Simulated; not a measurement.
# SiO2 (I2_12_12_1): converging the G0W0 gap, part 2 of 2

How do accuracy and time trade against each other in G0W0 on SiO2 (I2_12_12_1)?

G0W0 on LDA, plane waves, PAW; PAW set soft_1. Known limits of the many-body steps: not at the basis limit.

So far. Step 2 (127 empty bands, screening to 54 eV): The gap on the mesh goes from 5.40 eV to 8.27 eV, a correction of +2.86 eV. Between the two edge states, bare exchange in place of the xc potential would open the gap by 11.03 eV, and correlation takes back 8.17 eV. Step 3 (360 empty bands, screening to 108 eV): Against the run with 6×6×6 mesh, 127 empty bands, screening to 54 eV, PAW set soft_1 files, the gap moves by +0.11 eV.

## 4. 776 empty bands, screening to 180 eV

input.yaml reads:

```yaml
crystal:
  lattice:
    - [-2.0577, 2.21005, 7.7862]
    - [2.0577, -2.21005, 7.7862]
    - [2.0577, 2.21005, -7.7862]
  atoms:
    - { symbol: Si, position: [0.5607868973, 0.8107868973, 0.75] }
    - { symbol: Si, position: [0.9392131027, 0.6892131027, 0.25] }
    - { symbol: Si, position: [0.8127622467, 0.0627622467, 0.75] }
    - { symbol: Si, position: [0.6872377533, 0.4372377533, 0.25] }
    - { symbol: O, position: [0.7002343136, 0.367965519, 0.8113341253] }
    - { symbol: O, position: [0.0566313938, 0.8889001883, 0.6886658747] }
    - { symbol: O, position: [0.7997656864, 0.6110998117, 0.6677312054] }
    - { symbol: O, position: [0.4433686062, 0.132034481, 0.8322687946] }
    - { symbol: O, position: [0.25, 0.5792044113, 0.3292044113] }
    - { symbol: O, position: [0.75, 0.9207955887, 0.1707955887] }
    - { symbol: O, position: [0.5629544324, 0.75, 0.3129544324] }
    - { symbol: O, position: [0.9370455676, 0.25, 0.1870455676] }
kpoints:
  mp_grid: { grid: [6, 6, 6] }
hamiltonian:
  xc: lda
  pseudopotentials: { kind: paw, paw: { folder: soft_1 }, xc_functional: pbe }
scf:
  occupations: { method: fixed }
gw:
  n_empty_bands: 776
  ecut_chi: 180.0
  qp_bands: [v4, c4]
  qp_kpoints: band_edges
  screening: { model: contour_deformation }
```

The run is started by

```
> dft run input.yaml --threads 3 --pin off --max-ram 92160MiB --backend cuda --events-out ev --progress --plain --runs-dir out --devices 1 --max-vram 13GiB
```

Numbers of over 12 decimals in the logs are rounded to 6 here.

Log:

```text
GPUs: using 1 of 1 available (devices: 1).
[...]
GPU FFT provider: cuFFT
GPU libraries: cuBLAS 13.8.2, cuFFT 12.4.0, cuSOLVER 12.3.4
Crystal: 12 atoms, lattice volume = 141.635 Å³
Basis set: ecut = 420 eV, 2739 PW (Γ)
Bands: 44, of which v1, the nominal top of the filled ones, is band 32 counted from 1 (31 counted from 0)
Symmetry: 4 space group operations
[...]
k-points: 46 of 216 (time reversal used)
[...]
0    36     11.1313    -8.3427    -4.0162   -14.0630  0.8461    12.8544    12.8354  root
[...]
45    33      8.9631    -9.3740    -3.7426   -14.7124  0.8484    10.5735    10.5589  root
    45    34      9.6903    -9.4955    -3.8091   -14.9203  0.8487    11.3209    11.3059  root
    45    35     10.1046    -8.3680    -3.9597   -14.1147  0.8446    11.9120    11.8916  root
    45    36     10.5727    -7.1905    -3.9560   -12.8433  0.8521    12.2870    12.2695  root
[key lines of the parts left out:]
SCF converged after 9 iterations
Free energy (F): -6889.045684 eV
Fermi energy:    2.735113 eV
```

The job ended after 16 min (1 × NVIDIA H100 80GB HBM3 (shared by 6 runs) with 3 threads of AMD EPYC 7R13 (Zen 3), shared host; peak memory 8.4 GiB).

Numbers from this step:

```
bands summed                                 : 808
RPA ε∞ on this mesh (eigenvalues)            : 2.324, 2.584, 2.645
plane waves in the screening matrix          : 773
G0W0 gap on the mesh                         : 8.549 eV
k of the valence top                         : 0, 0, -0.5
k of the conduction bottom                   : 0, 0, 0
starting gap on the mesh                     : 5.401 eV
least direct G0W0 gap on the computed points : 8.609 eV
```

Against the run with 6×6×6 mesh, 360 empty bands, screening to 108 eV, PAW set soft_1 files, the gap moves by +0.18 eV.

## 5. Changing the k mesh: 4×4×4 mesh, 360 empty bands, screening to 108 eV, PAW set soft_1 files

Only the mesh changes. It samples the long-range screening, which converges on its own terms. Bands and cutoff differ from the step before, so it is read against an earlier run that matches them.

input.yaml, as its differences from that of step 4:

```diff
@@ -19,3 +19,3 @@
 kpoints:
-  mp_grid: { grid: [6, 6, 6] }
+  mp_grid: { grid: [4, 4, 4] }
 hamiltonian:
@@ -26,4 +26,4 @@
 gw:
-  n_empty_bands: 776
-  ecut_chi: 180.0
+  n_empty_bands: 360
+  ecut_chi: 108
   qp_bands: [v4, c4]
```

Log:

```text
GPUs: using 1 of 1 available (devices: 1).
[...]
GPU FFT provider: cuFFT
GPU libraries: cuBLAS 13.8.2, cuFFT 12.4.0, cuSOLVER 12.3.4
Crystal: 12 atoms, lattice volume = 141.635 Å³
Basis set: ecut = 420 eV, 2739 PW (Γ)
Bands: 44, of which v1, the nominal top of the filled ones, is band 32 counted from 1 (31 counted from 0)
Symmetry: 4 space group operations
[...]
k-points: 18 of 64 (time reversal used)
[...]
0    36     11.1313    -8.3367    -3.8976   -14.0630  0.8475    12.9826    12.9600  root
[...]
17    33      8.9631    -9.3644    -3.6442   -14.7124  0.8503    10.6842    10.6669  root
    17    34      9.6902    -9.4868    -3.7057   -14.9203  0.8507    11.4358    11.4180  root
    17    35     10.1046    -8.3649    -3.8466   -14.1147  0.8455    12.0315    12.0078  root
    17    36     10.5727    -7.1879    -3.8477   -12.8433  0.8528    12.4007    12.3804  root
[key lines of the parts left out:]
SCF converged after 9 iterations
Free energy (F): -6889.045908 eV
Fermi energy:    2.735069 eV
```

It took 46 s on 1 × NVIDIA H100 80GB HBM3 (shared by 6 runs) with 3 threads; peak memory 1.8 GiB.

Numbers from this step:

```yaml
bands_summed: 392
rpa_eps_infinity_on_this_mesh_eigenvalues: 2.333, 2.599, 2.659
plane_waves_in_the_screening_matrix: 357
g0w0_gap_on_the_mesh: 8.375 eV
k_of_the_valence_top: 0, 0, -0.5
k_of_the_conduction_bottom: 0, 0, 0
starting_gap_on_the_mesh: 5.401 eV
least_direct_g0w0_gap_on_the_computed_points: 8.437 eV
```

Against the run with 6×6×6 mesh, 360 empty bands, screening to 108 eV, PAW set soft_1 files, the gap moves by +0.003 eV.

## 6. The runs together

Times are wall times on 1 × NVIDIA H100 80GB HBM3 (shared by 6 runs) with 3 threads of AMD EPYC 7R13 (Zen 3), shared host, good to a factor of about two.

| mesh | files | frequency | bands summed | cutoff (eV) | start (eV) | G0W0 (eV) | time | host memory (GiB) |
| --- | --- | --- | --- | --- | --- | --- | --- | --- |
| 6×6×6 | PAW set soft_1 | contour deformation | 159 | 54 | 5.401 | 8.265 | 2.5 min | 1.6 |
| 6×6×6 | PAW set soft_1 | contour deformation | 392 | 108 | 5.401 | 8.371 | 5.6 min | 3.2 |
| 6×6×6 | PAW set soft_1 | contour deformation | 808 | 180 | 5.401 | 8.549 | 16 min | 8.4 |
| 4×4×4 | PAW set soft_1 | contour deformation | 392 | 108 | 5.401 | 8.375 | 46 s | 1.8 |

The parts of the quasiparticle energy at the two band edges (eV; QP = start + Σx + Σc − Vxc):

| run | edge | start | Σx | Σc | Vxc | Z | QP |
| --- | --- | --- | --- | --- | --- | --- | --- |
| 159 bands | valence top | 2.74 | -26.76 | 4.65 | -20.94 | 0.81 | 1.57 |
| 159 bands | conduction bottom | 8.14 | -8.96 | -3.52 | -14.19 | 0.86 | 9.83 |
| 392 bands | valence top | 2.74 | -26.76 | 4.43 | -20.94 | 0.80 | 1.35 |
| 392 bands | conduction bottom | 8.14 | -8.96 | -3.63 | -14.19 | 0.86 | 9.72 |
| 808 bands | valence top | 2.74 | -26.76 | 4.17 | -20.94 | 0.80 | 1.10 |
| 808 bands | conduction bottom | 8.14 | -8.96 | -3.71 | -14.19 | 0.85 | 9.65 |

## 7. Outcome

* 159 bands, 54 eV: 8.265 eV
* 392 bands, 108 eV: 8.371 eV
* 808 bands, 180 eV: 8.549 eV
* estimated limit in bands and cutoff: 8.72 eV
* mesh and start: 6×6×6, LDA

In words: A line in one over the bands through the two highest rungs gives 8.72 eV, +0.17 eV from the top rung; the pair below gives 8.44 eV, so the estimate is still climbing. The rungs stand 0.45 eV (159 bands), 0.35 eV (392 bands) and 0.17 eV (808 bands) from it. From 159 to 808 bands the gap moves by +0.28 eV while the time grows 6.2-fold. Σc changes by −0.47 eV at the valence top and −0.19 eV at the conduction bottom, so the valence edge carries most of the change. On the 4×4×4 mesh in place of 6×6×6 the gap differs by +0.003 eV, of which +0.00 eV is already in the start.

[Paths, hosts, dates, memory and timing lines, banners, echoed tables and standing remarks are left out of the program output.]

[Logs are printed without paths, hosts, clocks, repeated set-up lines and the standing remarks that a program may print on its own settings, such as how far it seeks lower states.]

[Runs of the session that timed out or met a known fault of the program may be left out.]

[Cells called generated may have been cut or substituted from an entry of the Crystallography Open Database or the Materials Project.]

[Hosts, paths, dates, database ids (printed as entryN), source tags and the programs' standing remarks are cut or masked in the printed files.]
